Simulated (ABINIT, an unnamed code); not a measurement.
# A GW chain in ABINIT: Rb2SiF6 (Fm-3m), part 2 of 3

Aim: the G0W0 gap of Rb2SiF6 (Fm-3m) on LDA, step by step.

ABINIT 10.8.3; LDA and many-body steps on it, plane waves. Known limits of the many-body steps: not at the basis limit; no spin-orbit coupling; coarse k mesh.

So far. Step 2 (Ground state): The gap is direct, at Γ.

## 3. Bands along the symmetry lines

Level of this step: DFT, LDA, plane waves, norm-conserving pseudopotentials (ABINIT).

The cheap functional maps the bands first; the places of the edges decide which points the dearer methods must see.

Input file run.abi:

```
acell 3*1.0 Angstrom
rprim 
  -0.000000000000 4.176641685600 4.176641685600
  4.176641685600 -0.000000000000 4.176641685600
  4.176641685600 4.176641685600 -0.000000000000
ntypat 3
znucl 37 14 9
natom 9
typat 1 1 2 3 3 3 3 3 3
xred 
  0.750000000000 0.750000000000 0.750000000000
  0.250000000000 0.250000000000 0.250000000000
  0.000000000000 0.000000000000 0.000000000000
  0.796226170000 0.203773830000 0.796226170000
  0.203773830000 0.203773830000 0.796226170000
  0.796226170000 0.796226170000 0.203773830000
  0.203773830000 0.796226170000 0.203773830000
  0.203773830000 0.796226170000 0.796226170000
  0.796226170000 0.203773830000 0.203773830000
pp_dirpath "pseudos"
pseudos "Rb.upf, Si.upf, F.upf"
ecut 36
iscf -2
irdden 1
kptopt 0
nkpt 26
kpt 
  0.00000000 0.00000000 0.00000000
  0.12500000 0.00000000 0.12500000
  0.25000000 0.00000000 0.25000000
  0.37500000 0.00000000 0.37500000
  0.50000000 0.00000000 0.50000000
  0.53125000 0.06250000 0.53125000
  0.56250000 0.12500000 0.56250000
  0.59375000 0.18750000 0.59375000
  0.62500000 0.25000000 0.62500000
  0.37500000 0.37500000 0.75000000
  0.28125000 0.28125000 0.56250000
  0.18750000 0.18750000 0.37500000
  0.09375000 0.09375000 0.18750000
  0.00000000 0.00000000 0.00000000
  0.12500000 0.12500000 0.12500000
  0.25000000 0.25000000 0.25000000
  0.37500000 0.37500000 0.37500000
  0.50000000 0.50000000 0.50000000
  0.50000000 0.43750000 0.56250000
  0.50000000 0.37500000 0.62500000
  0.50000000 0.31250000 0.68750000
  0.50000000 0.25000000 0.75000000
  0.50000000 0.18750000 0.68750000
  0.50000000 0.12500000 0.62500000
  0.50000000 0.06250000 0.56250000
  0.50000000 0.00000000 0.50000000
istwfk *1
nband 39
nbdbuf 2
tolwfr 1e-08
nstep 40
prtwf 0
prtvol 0
indata_prefix "in"
outdata_prefix "out"
tmpdata_prefix "tmp"
```

Run with:

```sh
$ OMP_NUM_THREADS=1 mpirun -n 4 abinit run.abi > log
```

Numbers of over 12 decimals in the logs are rounded to 6 here.

The program printed:

```text
.Version 10.8.3 of ABINIT. v10.8.2 released Aug 2026.

 Symmetries : space group Fm -3 m (#225); Bravais cF (face-center cubic)
[... echo of the input left out ...]
== DATASET  1 ==================================================================
-   mpi_nproc: 4, omp_nthreads: 1 (-1 if OMP is not activated)

--- !DatasetInfo
iteration_state: {dtset: 1, }
dimensions: {natom: 9, nkpt: 26, mband: 39, nsppol: 1, nspinor: 1, nspden: 1, mpw: 10197, }
cutoff_energies: {ecut:  36.0, pawecutdg:  -1.0, }
electrons: {nelect:   6.40000000E+01, charge:   0.00000000E+00, occopt:   1.00000000E+00, tsmear:   1.00000000E-02, }

 Real(R)+Recip(G) space primitive vectors, cartesian coordinates (Bohr,Bohr^-1):
 R(1)=  0.0000000  7.8927089  7.8927089  G(1)= -0.0633496  0.0633496  0.0633496
 R(2)=  7.8927089  0.0000000  7.8927089  G(2)=  0.0633496 -0.0633496  0.0633496
 R(3)=  7.8927089  7.8927089  0.0000000  G(3)=  0.0633496  0.0633496 -0.0633496
 Unit cell volume ucvol=  9.8335030E+02 bohr^3
 Angles (23,13,12)=  6.00000000E+01  6.00000000E+01  6.00000000E+01 degrees

 getcut: wavevector=  0.0000  0.0000  0.0000  ngfft=  64  64  64
         ecut(hartree)=     36.000   => boxcut(ratio)=   2.12287

--- Pseudopotential description ------------------------------------------------
- Rb Generated using ONCVPSP code by D. R. Hamann
- 37.00000   9.00000  180309                  znucl, zion, pspdat
12 -1012 2 -1 2226                            pspcod,pspxc,lmax,lloc,mmax
     nproj     2     2     2
  pspatm : epsatm=   34.43095479
         --- l  ekb(1:nproj) -->
             0    9.016699   -0.508289
             1    3.217695   -0.387021
             2    1.152608   -1.054299
 pspatm: atomic psp has been read  and splines computed

- Si Generated using ONCVPSP code by D. R. Hamann
- 14.00000   4.00000  180309                  znucl, zion, pspdat
12 -1012 2 -1 1510                            pspcod,pspxc,lmax,lloc,mmax
     nproj     2     2     2
  pspatm : epsatm=    6.67003958
         --- l  ekb(1:nproj) -->
[...]
pspatm: atomic psp has been read  and splines computed

- F Generated using ONCVPSP code by D. R. Hamann
-  9.00000   7.00000  201202                  znucl, zion, pspdat
12 -1012 2 -1 824                             pspcod,pspxc,lmax,lloc,mmax
     nproj     2     2     1
  pspatm : epsatm=    4.94580260
         --- l  ekb(1:nproj) -->
[...]
2   -2.364936
 pspatm: atomic psp has been read  and splines computed

--------------------------------------------------------------------------------

================================================================================
 prteigrs : about to open file out_EIG
 Non-SCF case, kpt    1 (  0.00000  0.00000  0.00000), residuals and eigenvalues=
  3.85E-09  2.51E-09  2.94E-09  3.31E-09  4.99E-09  7.26E-09  1.96E-09  7.66E-09
[...]
--- !ResultsGS
iteration_state: {dtset: 1, }
comment   : Summary of ground state results
lattice_vectors:
- [ -0.0000000,   7.8927089,   7.8927089, ]
- [  7.8927089,  -0.0000000,   7.8927089, ]
- [  7.8927089,   7.8927089,  -0.0000000, ]
lattice_lengths: [  11.16198,   11.16198,   11.16198, ]
lattice_angles: [ 60.000,  60.000,  60.000, ] # degrees, (23, 13, 12)
lattice_volume:   9.8335030E+02
convergence: {deltae:  0.000E+00, res2:  0.000E+00, residm:  9.996E-09, diffor:  0.000E+00, }
etotal    :  -2.06493918E+02
entropy   :   0.00000000E+00
fermie    :  -8.27852984E-02
cartesian_stress_tensor: null
pressure_GPa: null
xred      :
- [  7.5000E-01,   7.5000E-01,   7.5000E-01, Rb]
- [  2.5000E-01,   2.5000E-01,   2.5000E-01, Rb]
- [  0.0000E+00,   0.0000E+00,   0.0000E+00, Si]
- [  7.9623E-01,   2.0377E-01,   7.9623E-01,  F]
- [  2.0377E-01,   2.0377E-01,   7.9623E-01,  F]
- [  7.9623E-01,   7.9623E-01,   2.0377E-01,  F]
- [  2.0377E-01,   7.9623E-01,   2.0377E-01,  F]
- [  2.0377E-01,   7.9623E-01,   7.9623E-01,  F]
- [  7.9623E-01,   2.0377E-01,   2.0377E-01,  F]
cartesian_forces: null
force_length_stats: {min: null, max: null, mean: null, }

 Integrated electronic density in atomic spheres:
 ------------------------------------------------
 Atom  Sphere_radius  Integrated_density
[...]
================================================================================

 ----iterations are completed or convergence reached----

 Mean square residual over all n,k,spin=   60.017E-10; max=  99.961E-10
 reduced coordinates (array xred) for    9 atoms
[...]
0.203773830000      0.796226170000      0.796226170000
       0.796226170000      0.203773830000      0.203773830000

 cartesian coordinates (angstrom) at end:
    1      6.264963     6.264963     6.264963
    2      2.088321     2.088321     2.088321
    3      0.000000     0.000000     0.000000
[...]
8      6.651103     4.176642     4.176642
    9      1.702181     4.176642     4.176642
 length scales=  1.889726125908  1.889726125908  1.889726125908 bohr
              =  1.000000000000  1.000000000000  1.000000000000 angstroms
 prteigrs : about to open file out_EIG
 Eigenvalues (hartree) for nkpt=  26  k points:
 kpt#   1, nband= 39, wtk=  1.00000, kpt=  0.0000  0.0000  0.0000 (reduced coord)
[...]
kpt#   2, nband= 39, wtk=  1.00000, kpt=  0.1250  0.0000  0.1250 (reduced coord)
[...]
kpt#   3, nband= 39, wtk=  1.00000, kpt=  0.2500  0.0000  0.2500 (reduced coord)
[...]
kpt#  25, nband= 39, wtk=  1.00000, kpt=  0.5000  0.0625  0.5625 (reduced coord)
[...]
0.27117    0.27645    0.30541    0.30760    0.31085    0.36154    0.36184
 kpt#  26, nband= 39, wtk=  1.00000, kpt=  0.5000  0.0000  0.5000 (reduced coord)
[...]
-0.21957   -0.21680   -0.18454   -0.17057   -0.17057   -0.15693   -0.14609   -0.12603
  -0.12024   -0.11550   -0.11550   -0.11019   -0.11019   -0.08870   -0.08870   -0.08328
   0.26945    0.27601    0.30404    0.30900    0.31073    0.36360    0.36418

== END DATASET(S) ==============================================================
================================================================================

 -outvars: echo values of variables after computation  --------
            nband          39
             nkpt          26
          spgroup         225
 [... the other variables as echoed above ...]

 Calculation completed.
```

Numbers from this step:

```yaml
gap: 7.149 eV
k_of_the_valence_top: 0, 0, 0
k_of_the_conduction_bottom: 0, 0, 0
least_direct_gap: 7.149 eV
```

The gap is 7.149 eV, as in the run before at this level.

The electronic bands at the labelled points (eV, zero at the top of the highest filled band):

```
    point  band 29  band 30  band 31  band 32  band 33  band 34  band 35  band 36
        Γ    -0.67     0.00     0.00     0.00     7.15     9.74     9.74    10.52
  halfway    -0.71    -0.08    -0.08    -0.01     8.06    10.11    10.13    10.60
        X    -0.75    -0.16    -0.16    -0.01     9.58     9.76    10.53    10.66
  halfway    -0.74    -0.16    -0.15    -0.02     9.68     9.78    10.56    10.60
        U    -0.74    -0.14    -0.13    -0.05     9.76     9.94    10.27    10.81
jump to K    -0.74    -0.14    -0.13    -0.05     9.76     9.94    10.27    10.81
  halfway    -0.70    -0.07    -0.06    -0.04     8.16    10.13    10.46    10.48
        Γ    -0.67     0.00     0.00     0.00     7.15     9.74     9.74    10.52
  halfway    -0.69    -0.04    -0.04    -0.03     7.85    10.17    10.17    10.29
        L    -0.71    -0.09    -0.09    -0.07     9.19     9.44    10.93    10.93
  halfway    -0.73    -0.13    -0.09    -0.08     9.45     9.73    10.54    10.94
        W    -0.77    -0.17    -0.08    -0.08     9.85    10.16    10.16    10.72
  halfway    -0.76    -0.16    -0.14    -0.03     9.76     9.81    10.52    10.68
        X    -0.75    -0.16    -0.16    -0.01     9.58     9.76    10.53    10.66
```

## 4. Empty states on the mesh, 2×2×2 mesh, 294 bands

The sums over transitions need many empty states on a uniform mesh; this step solves for them.

Input file run.abi:

```
acell 3*1.0 Angstrom
rprim 
  -0.000000000000 4.176641685600 4.176641685600
  4.176641685600 -0.000000000000 4.176641685600
  4.176641685600 4.176641685600 -0.000000000000
ntypat 3
znucl 37 14 9
natom 9
typat 1 1 2 3 3 3 3 3 3
xred 
  0.750000000000 0.750000000000 0.750000000000
  0.250000000000 0.250000000000 0.250000000000
  0.000000000000 0.000000000000 0.000000000000
  0.796226170000 0.203773830000 0.796226170000
  0.203773830000 0.203773830000 0.796226170000
  0.796226170000 0.796226170000 0.203773830000
  0.203773830000 0.796226170000 0.203773830000
  0.203773830000 0.796226170000 0.796226170000
  0.796226170000 0.203773830000 0.203773830000
pp_dirpath "pseudos"
pseudos "Rb.upf, Si.upf, F.upf"
ecut 36
ngkpt 2 2 2
nshiftk 1
shiftk 0 0 0
kptopt 1
chksymbreak 0
iscf -2
irdden 1
istwfk *1
nband 294
nbdbuf 26
tolwfr 1e-09
nstep 60
prtvol 0
indata_prefix "in"
outdata_prefix "out"
tmpdata_prefix "tmp"
```

Run with:

```sh
$ OMP_NUM_THREADS=1 mpirun -n 3 abinit run.abi > log
```

The program printed:

```text
.Version 10.8.3 of ABINIT. v10.8.2 released Aug 2026.

 Symmetries : space group Fm -3 m (#225); Bravais cF (face-center cubic)
[... echo of the input left out ...]
== DATASET  1 ==================================================================
-   mpi_nproc: 3, omp_nthreads: 1 (-1 if OMP is not activated)

--- !DatasetInfo
iteration_state: {dtset: 1, }
dimensions: {natom: 9, nkpt: 3, mband: 294, nsppol: 1, nspinor: 1, nspden: 1, mpw: 10190, }
cutoff_energies: {ecut:  36.0, pawecutdg:  -1.0, }
electrons: {nelect:   6.40000000E+01, charge:   0.00000000E+00, occopt:   1.00000000E+00, tsmear:   1.00000000E-02, }

 Real(R)+Recip(G) space primitive vectors, cartesian coordinates (Bohr,Bohr^-1):
 R(1)=  0.0000000  7.8927089  7.8927089  G(1)= -0.0633496  0.0633496  0.0633496
 R(2)=  7.8927089  0.0000000  7.8927089  G(2)=  0.0633496 -0.0633496  0.0633496
 R(3)=  7.8927089  7.8927089  0.0000000  G(3)=  0.0633496  0.0633496 -0.0633496
 Unit cell volume ucvol=  9.8335030E+02 bohr^3
 Angles (23,13,12)=  6.00000000E+01  6.00000000E+01  6.00000000E+01 degrees

 getcut: wavevector=  0.0000  0.0000  0.0000  ngfft=  64  64  64
         ecut(hartree)=     36.000   => boxcut(ratio)=   2.12287

--- Pseudopotential description ------------------------------------------------
- Rb Generated using ONCVPSP code by D. R. Hamann
- 37.00000   9.00000  180309                  znucl, zion, pspdat
12 -1012 2 -1 2226                            pspcod,pspxc,lmax,lloc,mmax
     nproj     2     2     2
  pspatm : epsatm=   34.43095479
         --- l  ekb(1:nproj) -->
             0    9.016699   -0.508289
             1    3.217695   -0.387021
             2    1.152608   -1.054299
 pspatm: atomic psp has been read  and splines computed

- Si Generated using ONCVPSP code by D. R. Hamann
- 14.00000   4.00000  180309                  znucl, zion, pspdat
12 -1012 2 -1 1510                            pspcod,pspxc,lmax,lloc,mmax
     nproj     2     2     2
  pspatm : epsatm=    6.67003958
         --- l  ekb(1:nproj) -->
[...]
pspatm: atomic psp has been read  and splines computed

- F Generated using ONCVPSP code by D. R. Hamann
-  9.00000   7.00000  201202                  znucl, zion, pspdat
12 -1012 2 -1 824                             pspcod,pspxc,lmax,lloc,mmax
     nproj     2     2     1
  pspatm : epsatm=    4.94580260
         --- l  ekb(1:nproj) -->
[...]
2   -2.364936
 pspatm: atomic psp has been read  and splines computed

--------------------------------------------------------------------------------

================================================================================
 prteigrs : about to open file out_EIG
 Non-SCF case, kpt    1 (  0.00000  0.00000  0.00000), residuals and eigenvalues=
  7.37E-10  5.59E-10  1.31E-10  1.19E-10  1.99E-10  3.69E-10  1.35E-10  3.17E-10
  6.91E-11  4.97E-10  7.22E-10  3.36E-10  4.87E-10  7.73E-10  4.29E-10  1.66E-10
  1.85E-10  7.87E-10  1.33E-10  1.45E-10  7.35E-10  2.39E-10  6.18E-10  1.04E-10
[...]
2.63E-04  7.02E-05  2.33E-04  7.25E-04  2.21E-04  3.46E-04
 -8.9677E-01 -8.8825E-01 -8.5958E-01 -8.1845E-01 -8.1845E-01 -8.1845E-01
 -7.9786E-01 -7.9786E-01 -3.2158E-01 -3.2158E-01 -3.2158E-01 -3.0899E-01
[...]
2.9676E+00  2.9714E+00  2.9720E+00  2.9805E+00  2.9856E+00  2.9887E+00
 prteigrs : prtvol=0 or 1, do not print more k-points.

--- !ResultsGS
iteration_state: {dtset: 1, }
comment   : Summary of ground state results
lattice_vectors:
- [ -0.0000000,   7.8927089,   7.8927089, ]
- [  7.8927089,  -0.0000000,   7.8927089, ]
- [  7.8927089,   7.8927089,  -0.0000000, ]
lattice_lengths: [  11.16198,   11.16198,   11.16198, ]
lattice_angles: [ 60.000,  60.000,  60.000, ] # degrees, (23, 13, 12)
lattice_volume:   9.8335030E+02
convergence: {deltae:  0.000E+00, res2:  0.000E+00, residm:  9.974E-10, diffor:  0.000E+00, }
etotal    :  -2.06493918E+02
entropy   :   0.00000000E+00
fermie    :  -8.27852984E-02
cartesian_stress_tensor: null
pressure_GPa: null
xred      :
- [  7.5000E-01,   7.5000E-01,   7.5000E-01, Rb]
- [  2.5000E-01,   2.5000E-01,   2.5000E-01, Rb]
- [  0.0000E+00,   0.0000E+00,   0.0000E+00, Si]
- [  7.9623E-01,   2.0377E-01,   7.9623E-01,  F]
- [  2.0377E-01,   2.0377E-01,   7.9623E-01,  F]
- [  7.9623E-01,   7.9623E-01,   2.0377E-01,  F]
- [  2.0377E-01,   7.9623E-01,   2.0377E-01,  F]
- [  2.0377E-01,   7.9623E-01,   7.9623E-01,  F]
- [  7.9623E-01,   2.0377E-01,   2.0377E-01,  F]
cartesian_forces: null
force_length_stats: {min: null, max: null, mean: null, }

 Integrated electronic density in atomic spheres:
 ------------------------------------------------
 Atom  Sphere_radius  Integrated_density
[...]
================================================================================

 ----iterations are completed or convergence reached----

 Mean square residual over all n,k,spin=   48.549E-11; max=  99.745E-11
 reduced coordinates (array xred) for    9 atoms
[...]
0.203773830000      0.796226170000      0.796226170000
       0.796226170000      0.203773830000      0.203773830000

 cartesian coordinates (angstrom) at end:
    1      6.264963     6.264963     6.264963
    2      2.088321     2.088321     2.088321
    3      0.000000     0.000000     0.000000
[...]
8      6.651103     4.176642     4.176642
    9      1.702181     4.176642     4.176642
 length scales=  1.889726125908  1.889726125908  1.889726125908 bohr
              =  1.000000000000  1.000000000000  1.000000000000 angstroms
 prteigrs : about to open file out_EIG
 Eigenvalues (hartree) for nkpt=   3  k points:
 kpt#   1, nband=294, wtk=  0.12500, kpt=  0.0000  0.0000  0.0000 (reduced coord)
[...]
2.85269    2.85269    2.85269    2.88365    2.88365    2.88365    2.88937    2.89073
   2.89073    2.89074    2.89771    2.89771    2.89772    2.94472    2.96593    2.96634
   2.96761    2.97136    2.97196    2.98054    2.98557    2.98874
 prteigrs : prtvol=0 or 1, do not print more k-points.

== END DATASET(S) ==============================================================
================================================================================

 -outvars: echo values of variables after computation  --------
            nband         294
             nkpt           3
          spgroup         225
 [... the other variables as echoed above ...]

 Calculation completed.
```

Numbers from this step:

```
gap                                                           : 7.149 eV
k of the valence top                                          : 0, 0, 0
k of the conduction bottom                                    : 0, 0, 0
least direct gap                                              : 7.149 eV
k points computed                                             : 3
lowest point of the top converged band, above the valence top : 77.9976 eV
```

On this mesh the gap is 7.149 eV.

## 5. Screening, 2×2×2 mesh, 268 bands, screening to 176.9 eV

The RPA dielectric matrix is built and inverted for each q.

This step: RPA screening on LDA, plane waves, norm-conserving pseudopotentials.

Edit run.abi of step 4 so:

```diff
@@ -27,10 +27,11 @@
 chksymbreak 0
-iscf -2
-irdden 1
 istwfk *1
-nband 294
-nbdbuf 26
-tolwfr 1e-09
-nstep 60
-prtvol 0
+occopt 1
+irdwfk 1
+optdriver 3
+nband 268
+ecuteps 6.5
+inclvkb 2
+awtr 1
+symchi 1
 indata_prefix "in"
```

Run with:

```sh
$ OMP_NUM_THREADS=1 mpirun -n 4 abinit run.abi > log
```

The program printed:

```text
.Version 10.8.3 of ABINIT. v10.8.2 released Aug 2026.

 Symmetries : space group Fm -3 m (#225); Bravais cF (face-center cubic)
[... echo of the input left out ...]
== DATASET  1 ==================================================================
-   mpi_nproc: 4, omp_nthreads: 1 (-1 if OMP is not activated)

--- !DatasetInfo
iteration_state: {dtset: 1, }
dimensions: {natom: 9, nkpt: 3, mband: 268, nsppol: 1, nspinor: 1, nspden: 1, mpw: 10190, }
cutoff_energies: {ecut:  36.0, pawecutdg:  -1.0, }
electrons: {nelect:   6.40000000E+01, charge:   0.00000000E+00, occopt:   1.00000000E+00, tsmear:   1.00000000E-02, }

 SCREENING: Calculation of the susceptibility and dielectric matrices

 Based on a program developped by R.W. Godby, V. Olevano, G. Onida, and L. Reining.
 Incorporated in ABINIT by V. Olevano, G.-M. Rignanese, and M. Torrent.
.Using double precision arithmetic ; gwpc =  8

[... cell and pseudopotentials left out ...]
--------------------------------------------------------------------------------

 ==== K-mesh for the wavefunctions ====
 Number of points in the irreducible wedge :     3
[... list of points left out ...]
 Together with 48 symmetry operations and time-reversal symmetry
 yields     8 points in the full Brillouin Zone.

 ==== Q-mesh for the screening function ====
 Number of points in the irreducible wedge :     3
[... list of points left out ...]
 Together with 48 symmetry operations and time-reversal symmetry
 yields     8 points in the full Brillouin Zone.

 setmesh: FFT mesh size selected  =    45x   45x   45
          total number of points  =        91125

 vcoul_init : cutoff-mode = AUXILIARY_FUNCTION
 q-points for optical limit:   1
     1)      0.000010    0.000020    0.000030

- screening: taking advantage of time-reversal symmetry
- Maximum band index for partially occupied states nbvw = 32
- Remaining bands to be divided among processors   nbcw = 236
- Number of bands treated by each node ~59

 Number of electrons calculated from density =   64.0000; Expected =   64.0000
 average of density, n =  0.065084
 r_s =    1.5422
 omega_plasma =   24.6089 [eV]

 calculating chi0 at frequencies [eV] :
  1    0.000000E+00    0.000000E+00
  2    0.000000E+00    2.460886E+01

--------------------------------------------------------------------------------
  q-point number  1        q = ( 0.000000, 0.000000, 0.000000) [r.l.u.]
--------------------------------------------------------------------------------
[... chi0 elements left out ...]
 For q-point:  0.000010 0.000020 0.000030
  dielectric constant =   1.9224
  dielectric constant without local fields =   2.1416

  Average fulfillment of the sum rule on Im[epsilon] for q-point    1 :     64.33  [%]
[... wings left out ...]
  q-point number  2        q = ( 0.500000, 0.000000, 0.000000) [r.l.u.]
--------------------------------------------------------------------------------
[... chi0 elements left out ...]
  Average fulfillment of the sum rule on Im[epsilon] for q-point    2 :     68.31  [%]

 [... 1 further q-points ...]
```

This step gave:

| Item | Value |
| --- | --- |
| ε∞ with local fields, on this mesh, along the program's q direction | 1.922 |
| the same without local fields | 2.142 |
| plasma frequency | 24.61 eV |
| plane waves in the screening matrix | 749 |

Local fields lower ε∞ by 10 %. On a Γ-centred mesh this coarse the value itself is usually too large, while a short band sum pulls it down.

[end of part 2 of 3]

[Paths, hosts, dates, memory and timing lines, banners, echoed tables and standing remarks are left out of the program output.]

[Logs are printed without paths, hosts, clocks, repeated set-up lines and the standing remarks that a program may print on its own settings, such as how far it seeks lower states.]

[Runs of the session that timed out or met a known fault of the program may be left out.]

[Hosts, paths, dates, database ids (printed as entryN), source tags and the programs' standing remarks are cut or masked in the printed files.]

[G0W0 gaps are taken among the corrected bands and points alone; a level outside them can change the order at an edge.]

[Where the unnamed code stands beside ABINIT at settings called matched, ABINIT's density can come from a denser mesh and the files from another edition; pairs whose starting gaps differed by over 0.03 eV were left out, so agreement reads better than it is.]
